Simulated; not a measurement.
# In_Sr-N_O (+1) in a 54-atom cell of SrO (Fm-3m), part 2 of 2

Wanted: the geometry of In_Sr-N_O at charge +1 in SrO (Fm-3m), and the states that it brings. We take a cell of 54 host atoms with 1 Sr and 1 O taken out and 1 In and 1 N put in.

Plane-wave PAW DFT, r2SCAN; relaxation and single points of a defect supercell at fixed charge in a uniform background.

So far: Set-up; Geometry, r2SCAN.

**3. Single point**

Level of this step: plane-wave PAW DFT, r2SCAN; single point of a charged defect supercell on the structure relaxed with r2SCAN; PAW set soft_1.

Defect states can disperse in a cell of this size, so the energy is taken again at a 2×2×2 shifted mesh, on the relaxed structure. This run also reports how far each state near the gap is spread, and the spin density at the nuclei.

The sampling is now a 2×2×2 shifted mesh.

qp1_M1.point/input.yaml

```yaml
crystal:
  checkpoint: "../qp1_M1.relax.run"
  host: checkpoint
total_charge: 1
basis:
  ecutwfc: 500
  xc_grid: 2
hamiltonian:
  xc: r2scan
  pseudopotentials: { kind: paw, paw: { folder: soft_1 } }
kpoints:
  mp_grid: { grid: [2, 2, 2], shift: [0.5, 0.5, 0.5] }
magnetization:
  spin_polarized: true
  initial_magnetization: 1
  spin_locking: { lock_magnetization: hard }
scf:
  occupations: { method: fermi_dirac, width: 0.01 }
  max_iter: 100
output:
  forces: true
  eigenvalues: true
  charged_corrections:
    epsilon: 3.86
    static_epsilon: 21.43
    defect_position: [0.416667, 0.583333, 0.583333]
  eigenstates: { localisation: true }
  populations: true
  efg: {}
  band_densities: [{ bands: [v1, v1] }, { bands: [c1, c1] }]
  write_density: true
  write_potential: true
  volumetric_format: npy
  elf: true
checkpoint:
  read: "../qp1_M1.relax.run"
  write: "../qp1_M1.point.run"
  compress: false
  write_wavefunctions: false
  write_every: 100000
```

On the command line:

```console
dft run input.yaml --threads 4 --pin off --max-ram 15073MiB --backend cpu --events-out ev --progress --plain --runs-dir out
```

Numbers of over 12 decimals in the logs are rounded to 6 here.

Output:

```text
[...]
crystal.checkpoint: the structure is that of <dir>, a `relax` run, at its step 7: its result, under r2scan at a charge of 1 e; 54 atoms read, 0 with a starting moment; crystal.structure_sha256 for this input is
Sr, In: output.efg is read without spin–orbit coupling, which moves field gradients at and beside such atoms by some per cent and up to a factor of two; PAW files take it under magnetization.noncollinear and magnetization.spin_orbit
[...]
Crystal: 54 atoms, lattice volume = 927.516 Å³
Basis set: ecut = 500 eV, 23505 PW (Γ), exchange–correlation on 160×160×160 points (8 copies of the dense FFT grid, shifted against one another)
Bands: 271, of which v1, the nominal top of the filled ones, is band 217 counted from 1 (216 counted from 0)
Symmetry: 1 space group operations
[...]
k-points: 4 of 8 (time reversal used)
[...]
Stability of the state it starts from, as read at its close in the collinear treatment: not read, because the mixer in use, unlike msr1, does not test its closes by its own steps (another_mixer); its run was given moments
Starting moments: Σ|m| = 1 μB on 54 of 54 sites; this step starts from the density that it was given
[...]
SCF iter   1: F=—  HF=-113307.526528 eV  |F-HF|=—  |Δ(HF+E_count)|=         —  Δρ=2.80e-4 (↑2.80e-4 ↓2.71e-4)  dr2=2.85e-3  dr2_τ=3.70e-5  dr2_m=2.91e-5  M=1.000 μB ∫|m|=1.146 μB  β_m=1.20  ethr=3.16e-7  ⟨swp⟩=11.9  Hψ=21594  notcnv=0  defer=47
eigensolver tolerance schedule calibrated: the retry pair's looser diagonalisation under-reported the residual by θ = 0.52 (0.13/decade); [...]
[...]
SCF iter   2: F=—  HF=-113307.526006 eV  |F-HF|=—  |Δ(HF+E_count)|=   5.22e-4  Δρ=1.38e-4 (↑1.19e-4 ↓1.38e-4)  dr2=5.16e-4  dr2_τ=9.86e-6  dr2_m=7.19e-6  M=1.000 μB ∫|m|=1.145 μB  β_m=1.20  ethr=3.16e-7  ⟨swp⟩=2.6  Hψ=3236  notcnv=0  defer=19  κ⁻¹=1.0e0(r=1)
[...]
SCF iter  14: F=-113307.528081 eV  HF=-113307.528081 eV  |F-HF|=1.50e-9  |Δ(HF+E_count)|=   3.26e-8  Δρ=6.82e-7 (↑6.60e-7 ↓6.82e-7)  dr2=8.17e-9  dr2_τ=1.54e-10  dr2_m=2.63e-10  M=1.000 μB ∫|m|=1.144 μB  ethr=6.59e-12  ⟨swp⟩=9.0  Hψ=12915  notcnv=0
SCF 1 converged in 14 iterations: F = -113307.528081 eV  dr2 = 8.17e-9
[...]
this state was not tested for a lower state beside it, because the mixer in use, unlike msr1, does not test its closes by its own steps (another_mixer; see scf.mixing.algorithm and scf.lower_state_search)
SCF converged after 14 iterations
Magnetization: 1.0000 μB (217.0000 up, 216.0000 down)
Absolute magnetization: 1.1441 μB (∫|ρ↑−ρ↓|, with the PAW one-centre terms)
[...]
Per-site moments (μB) at R_I (Å): [(3.13506032250029e-5, 1.062018), (0.000248252, 1.045337), (-3.630910217584234e-5, 1.063765), [... 51 left out ...]
Free energy (F): -113307.528081 eV
[...]
Internal energy: -113307.528081 eV  (E = F + TS)
E sigma→0 (E₀):  -113307.528081 eV
Fermi energy:    8.565008 (↑ 9.476964, ↓ 8.565008) eV
[...]
--- Forces (eV/Å), atoms counted from 1 ---
  atom   1  Sr    -0.00367435     0.00824075     0.00472226
  atom   2  O      0.00186177    -0.00089882     0.00332061
  [... 8 atoms left out ...]
  atom  11  Sr     0.00601729     0.03062502     0.02421784
  [... 3 atoms left out ...]
  atom  15  Sr    -0.00449570    -0.01572475     0.02638635
  [... 11 atoms left out ...]
  atom  27  In    -0.00590643    -0.00483129     0.00390769
  [... 1 atom left out ...]
  atom  29  Sr    -0.00001792     0.01703386    -0.02712538
  atom  30  O      0.01933562    -0.00542692    -0.00082949
  [... 2 atoms left out ...]
  atom  33  Sr    -0.00019852    -0.03463279    -0.01807677
  atom  34  O     -0.00735236    -0.00817562    -0.00515182
  [... 1 atom left out ...]
  atom  36  N      0.01216825    -0.00136565    -0.00978562
  [... 11 atoms left out ...]
  atom  48  O     -0.01126255     0.00652646     0.00615466
  [... 3 atoms left out ...]
  atom  52  O      0.01369030     0.00742764     0.00286887
  [... 2 atoms left out ...]
  max |Σ_I F_I| component: 2.12e-3 eV/Å
--- PAW observables at the nuclei: V_zz in 10²¹ V/m², potentials from the cell's mean, atoms counted from 1 ---
  [... 20 lines on atoms farther from the defect left out ...]
  atom  11  Sr V_zz =    +5.126712   η = 0.2720   by run symmetry: allowed
            electrostatic potential = -5511.110325 V   contact ρ = 414136.149085 e/Å³   contact ρ_s (e/Å³): all electrons +0.613992, valence +0.564450
  [... 6 lines on atoms farther from the defect left out ...]
  atom  15  Sr V_zz =    +2.800907   η = 0.7459   by run symmetry: allowed
[...]
atom  27  In V_zz =   -12.606927   η = 0.1398   by run symmetry: allowed
[...]
atom  29  Sr V_zz =    +2.800234   η = 0.7504   by run symmetry: allowed
[...]
atom  30  O  V_zz =    +5.504467   η = 0.0241   by run symmetry: allowed
[...]
atom  33  Sr V_zz =    +5.094548   η = 0.2743   by run symmetry: allowed
[...]
atom  34  O  V_zz =    +5.063672   η = 0.0697   by run symmetry: allowed
[...]
atom  36  N  V_zz =   +10.936753   η = 0.7545   by run symmetry: allowed
[...]
atom  48  O  V_zz =    +5.084192   η = 0.0717   by run symmetry: allowed
[...]
atom  52  O  V_zz =    +5.509070   η = 0.0232   by run symmetry: allowed
[...]
--- Charged-cell corrections in eV (Makov–Payne, q = +1.000 e, ε = 3.860 of the electrons, 21.430 with the ions) ---
[...]
E_corr1          = +0.552417  (monopole, q²α_M/2εL)
  F Makov-Payne    = n/a  (the rows are of the electrons' constant alone; dft place-levels tells what screens the charge)
[...]
--- Band table (eV; the first three rows and the last of 8) ---
[...]
[... further k-points left out ...]
--- Löwdin populations: 54 sites ---
  site symbol       q [e]    m [muB]
     0     Sr      8.3316    -0.0001
     1      O      7.3650     0.0002
  [... 8 atoms left out ...]
    10     Sr      8.3121     0.0080
  [... 3 atoms left out ...]
    14     Sr      8.3258    -0.0019
  [... 11 atoms left out ...]
    26     In     12.2406    -0.0263
  [... 1 atom left out ...]
    28     Sr      8.3257    -0.0018
    29      O      7.2213     0.0098
  [... 2 atoms left out ...]
    32     Sr      8.3122     0.0080
    33      O      7.2341    -0.0017
  [... 1 atom left out ...]
    35      N      6.1053     0.9536
  [... 11 atoms left out ...]
    47      O      7.2332    -0.0017
  [... 3 atoms left out ...]
    51      O      7.2213     0.0102
  [... 2 atoms left out ...]
  spilling = 0.017013 (of n_electrons = 433.000000)
--- Band densities, each state counted as filled ---
  window                                       electrons  max residual (eV)  cut levels
  bands: [v1, v1]                    1.000000 + 1.000000             4.5e-4           0
  bands: [c1, c1]                    1.000000 + 1.000000             4.3e-4           0
```

It took 6.9 min on 4 threads of Arm Neoverse V2, shared host; peak memory 6.6 GiB.

Under r2SCAN at a 2×2×2 shifted mesh the largest force component on this structure is 0.03 eV/Å.

From eigenstates.tsv, first k-point; energies on the run's zero. The participation number counts the atoms that a state is spread over, of 54; bands count from 0.

| spin | band | energy (eV) | occupation | participation | largest share on | share |
| --- | --- | --- | --- | --- | --- | --- |
| down | 210 | 7.373 | 1.00 | 20.7 | O50 | 0.06 |
| down | 211 | 7.387 | 1.00 | 20.0 | O42 | 0.08 |
| down | 212 | 7.443 | 1.00 | 18.0 | O28 | 0.10 |
| down | 213 | 7.455 | 1.00 | 19.7 | O50 | 0.07 |
| down | 214 | 7.614 | 1.00 | 5.0 | N36 | 0.41 |
| down | 215 | 7.922 | 1.00 | 2.1 | N36 | 0.68 |
| down | 216 | 9.238 | 0.00 | 1.9 | N36 | 0.73 |
| down | 217 | 11.428 | 0.00 | 12.9 | In27 | 0.22 |
| down | 218 | 11.815 | 0.00 | 46.9 | Sr37 | 0.03 |
| down | 219 | 11.834 | 0.00 | 47.1 | Sr37 | 0.03 |
| down | 220 | 11.880 | 0.00 | 47.0 | Sr37 | 0.03 |
| up | 211 | 7.370 | 1.00 | 20.6 | O28 | 0.07 |
| up | 212 | 7.379 | 1.00 | 11.5 | N36 | 0.24 |
| up | 213 | 7.386 | 1.00 | 20.2 | O42 | 0.07 |
| up | 214 | 7.441 | 1.00 | 18.3 | O28 | 0.10 |
| up | 215 | 7.465 | 1.00 | 22.7 | O50 | 0.07 |
| up | 216 | 7.584 | 1.00 | 3.3 | N36 | 0.54 |
| up | 217 | 11.365 | 0.00 | 12.1 | In27 | 0.24 |
| up | 218 | 11.810 | 0.00 | 46.7 | Sr37 | 0.03 |
| up | 219 | 11.829 | 0.00 | 47.1 | Sr37 | 0.03 |
| up | 220 | 11.878 | 0.00 | 47.0 | Sr37 | 0.03 |
| up | 221 | 12.292 | 0.00 | 46.8 | Sr37 | 0.03 |

Under r2SCAN at the first k-point of a 2×2×2 shifted mesh, the highest filled state is spin down, spread over 2 of 54 atoms, and the lowest empty one, 1.32 eV above it, is spin down, spread over 2 of 54 atoms.

Löwdin populations of the atoms near the centre, and their excess over far atoms of the same element, which can also hold differences between inequivalent host sites (the log counts sites from 0):

| atom | distance from the centre (Å) | electrons | excess |
| --- | --- | --- | --- |
| N36 | 0.97 | 6.105 | - |
| In27 | 1.29 | 12.241 | - |
| O52 | 2.73 | 7.221 | -0.148 |
| O30 | 2.73 | 7.221 | -0.148 |
| O48 | 2.77 | 7.233 | -0.136 |
| O34 | 2.78 | 7.234 | -0.136 |
| Sr33 | 2.91 | 8.312 | -0.017 |
| Sr11 | 2.91 | 8.312 | -0.017 |

The largest moments in the atoms' spheres: N36 0.73, Sr33 0.02, Sr11 0.02, O40 0.01, O8 0.01, O52 0.01 μB.

Isotropic hyperfine couplings from the contact spin densities (Fermi contact term with core polarisation, no dipolar part), the largest:

| atom | isotope | distance from the centre (Å) | contact spin density (e/Å³) | A (MHz) |
| --- | --- | --- | --- | --- |
| In27 | 115In | 1.29 | -2.06 | -300.5 |
| N36 | 14N | 0.97 | 0.613 | 29.4 |
| Sr33 | 87Sr | 2.91 | 0.619 | -17.8 |
| Sr11 | 87Sr | 2.91 | 0.614 | -17.7 |
| O40 | 17O | 5.32 | 0.0352 | -3.2 |
| O8 | 17O | 5.32 | 0.0351 | -3.2 |
| Sr15 | 87Sr | 2.93 | -0.106 | 3.0 |
| Sr29 | 87Sr | 2.93 | -0.104 | 3.0 |
| Sr17 | 87Sr | 3.91 | -0.101 | 2.9 |
| O48 | 17O | 2.77 | -0.0254 | 2.3 |

Spin density in the ac plane at fractional y = 0.583, through the centre.

Values in e/Å³, 13 rows by 16 columns, each cell a mean:
```
 0.00  0.00  0.00  0.00  0.00  0.00  0.00  0.00  0.00  0.00  0.00  0.00  0.00  0.00  0.00  0.00
 0.00  0.00  0.00  0.00  0.00  0.00  0.00  0.00  0.00  0.00  0.00  0.00  0.00  0.00  0.00  0.00
 0.00  0.00  0.00  0.00  0.03  0.03  0.00  0.00  0.00  0.00  0.00  0.00  0.00  0.00  0.00  0.00
 0.00  0.00  0.00  0.00  0.09  0.28  0.08  0.00  0.00  0.00  0.00  0.00  0.00  0.00  0.00  0.00
 0.00  0.00  0.00  0.00  0.02  0.18  0.13 -0.01  0.00  0.00  0.00  0.00  0.00  0.00  0.00  0.00
 0.00  0.00  0.00  0.00  0.00  0.00 -0.01 -0.01  0.00  0.00  0.00  0.00  0.00  0.00  0.00  0.00
 0.00  0.00  0.00  0.00  0.00  0.00  0.00  0.00  0.00  0.00  0.00  0.00  0.00  0.00  0.00  0.00
 0.00  0.00  0.00  0.00  0.00  0.00  0.00  0.00  0.00  0.00  0.00  0.00  0.00  0.00  0.00  0.00
 0.00  0.00  0.00  0.00  0.00  0.00  0.00  0.00  0.00  0.00  0.00  0.00  0.00  0.00  0.00  0.00
 0.00  0.00  0.00  0.00  0.00  0.00  0.00  0.00  0.00  0.00  0.00  0.00  0.00  0.00  0.00  0.00
 0.00  0.00  0.00  0.00  0.00  0.00  0.00  0.00  0.00  0.00  0.00  0.00  0.00  0.00  0.00  0.00
 0.00  0.00  0.00  0.00  0.00  0.00  0.00  0.00  0.00  0.00  0.00  0.00  0.00  0.00  0.00  0.00
 0.00  0.00  0.00  0.00  0.00  0.00  0.00  0.00  0.00  0.00  0.00  0.00  0.00  0.00  0.00  0.00
```
Columns run along a (10.9 Å), rows up along c (10.9 Å).

Valence density in the ac plane at fractional y = 0.583, through the centre. It is the smooth field of the valence electrons, not physical close to the nuclei.

Ten even steps from '_' (0.0 e/Å³) to '@' (1.6 e/Å³), each cell a mean:
```
..::::..____________..::::..______________::::::..____________
__......________________....________________......____________
__..::::..______________..::::..____________..::::..__________
__..--****--..__________::++**==::__________..++##**--________
__..--**@@##--__________..==##%%++..________..==%%@@**::______
::....--++**--..__..........==++==::....::::....==****--....::
====::....::......::--==--..............--==--......::......--
==++--..__________::++%%%%==..________..::==++::..__________::
..::::..__________..--**%%++::____________::::::..____________
__......____________..::====::..____________......____________
__..::::::____________..::--::..____________..::::..__________
__..--**##==..__________::==**==..__________::++##**::________
____::**@@%%==..____......==@@%%==........__..==%%@@**::______
::....::++**==::..::--::::::--++==::..::--::....==**++--......
==--::....::::....::++##==::..........--####==......::......::
==++--..__________..--****--..________::==##++::..__________..
..::::..____________..::--::..__________..::--::..____________
__......________________......______________......____________
__..::::::______________::--::..____________..::--..__________
__..--****--..__________::**##++::__________::++##**--________
____::**@@##--..________..++@@@@++..________..==%%@@**::______
::....::++**==......::....::==**++::....::::....==**++--......
====::....::......::====::......::....::--++--......::......::
==++--..__________..--++==::__________..::++++::..__________..
```
Columns run along a (10.9 Å), rows up along c (10.9 Å).

ELF in the ac plane at fractional y = 0.583, through the centre. It is the smooth field of the valence electrons, not physical close to the nuclei.

Ten even steps from '_' (0.02) to '@' (0.85), each cell a mean:
```
++******--..______--++**##**==..______::==**##**++::______..--
..........__________..........____________........____________
__::====--..____________::====::____________::====--..________
__--%%@@@@##--________..++@@@@%%++__________++%%@@@@**..______
....++@@@@@@##..__::::..::%%@@@@%%--__::--..::##@@@@@@++__..--
##--..++%%@@##::..==**++::::##@@%%==..==##**::::**@@@@**..::**
@@%%++..::++==....**%%@@%%==..--==::__==%%@@##--..--++--..::##
@@@@%%++..______..**%%%%@@@@**..______--##@@@@%%==..______::**
**##****--______..++%%@@@@@@%%++..____..==**##**++::______..--
..........________::++########++::________..........__________
__..--==--..________..::::::::::..__________::====--__________
__--##@@@@##--____........::::::..__....____++@@@@@@**..______
....++@@@@@@##....----::..::::::::..::====..::##@@@@@@==__..--
##--..++@@@@%%::..**%%**--..::::::..--##%%##::::##@@@@++..::**
@@%%++..::++++....**@@@@%%==........--##@@@@%%--..--++--..--##
%%@@%%++..________++%%@@@@%%==..____::**%%@@@@##--________::**
**####**--..______::++**##**++::______::++####**==..______..--
..........____________........____________........____________
__..====--..__________..==++==::____________--++++--..________
__--##@@@@##--________..##@@@@%%++__________++@@@@@@**..______
....++@@@@@@##....--::..--%%@@@@%%--__----..::##@@@@@@++__..--
##--..==%%@@##::..**##++..--##@@%%==..==##**::::**@@@@++..::##
@@%%++..::++==....**%%%%**::..==++::..==%%@@%%==..--++--__::##
%%@@%%++..______..++%%@@@@##::________==%%@@@@%%==..______::**
```
Columns run along a (10.9 Å), rows up along c (10.9 Å).

From the caveats of place-levels on the r2SCAN run of this state at a 2×2×2 shifted mesh, each cut to its opening words:

- charge +1 (1 μB): its alignment with the host at atomic sites is doubtful: the cell is too small to show whether the defect's potential has decayed: take a larger one
- charge +1 (1 μB): the far atoms show a dipole or second moment of the defect's charge, for which the correction takes or leaves out 0.268 eV: further moments aren't read, and [...]
- charge +1 (1 μB): flagged: stability check not made

**4. Results**

- charge: +1
- total moment: 1.00 μB, locked in the input
- energy gained in the first finished relaxation of this state as set up: 1.25 eV, from the randomly displaced start
- largest displacement from the ideal sites: 0.33 Å
- atoms nearest to the centre: N 0.97, In 1.29, O 2.73, O 2.73, O 2.77, O 2.78 Å
- correction by place-levels, image charge and alignment (r2SCAN): 0.06 eV
- highest filled state at the first k-point: spin down, spread over 2 of 54 atoms
- lowest empty state at the first k-point: 1.32 eV above it, spin down, spread over 2 of 54 atoms
- largest moment in an atom's sphere: 0.73 μB on N36
- largest contact hyperfine coupling: -300 MHz (115In, In27)

What this shows: At charge +1 the cell relaxes by 1.25 eV from its start (a figure that depends in part on that start) in its first finished relaxation; after the last one (r2SCAN) atoms stand up to 0.33 Å from the ideal sites; at the first k-point the highest filled state is spread over 2 of 54 atoms and the lowest empty one lies 1.32 eV above it. place-levels (r2SCAN) holds charge +1 at 1 μB, and puts (+1/0) at 1.18 eV above the valence top, with a gap of 3.80 eV. The energy fell by 1.248 eV from the randomly displaced start; against the sites as typed, O46 ends farthest off, by 0.33 Å, once the mean shift is taken out. Against a neutral run at the same places, place-levels reads the difference in charge as narrow (0.99 Å where it is widest against the cell, wide from 1.55 Å); the carrier so read can be that of either run. Keep in mind: r2SCAN makes the gap too small and tends to spread out bound carriers; spin–orbit coupling, which can matter with heavy atoms, is left out.

[Logs are printed without paths, hosts, clocks, repeated set-up lines and the standing remarks that a program may print on its own settings, such as how far it seeks lower states.]

[Hosts, paths, dates, database ids (printed as entryN), source tags and the programs' standing remarks are cut or masked in the printed files.]

[A defect's name tells the site on which it was built; relaxed atoms can leave that site.]

[For some hosts the program warned that the k-mesh of the response run may be too coarse for force constants and the static dielectric constant; such warnings are not shown here.]
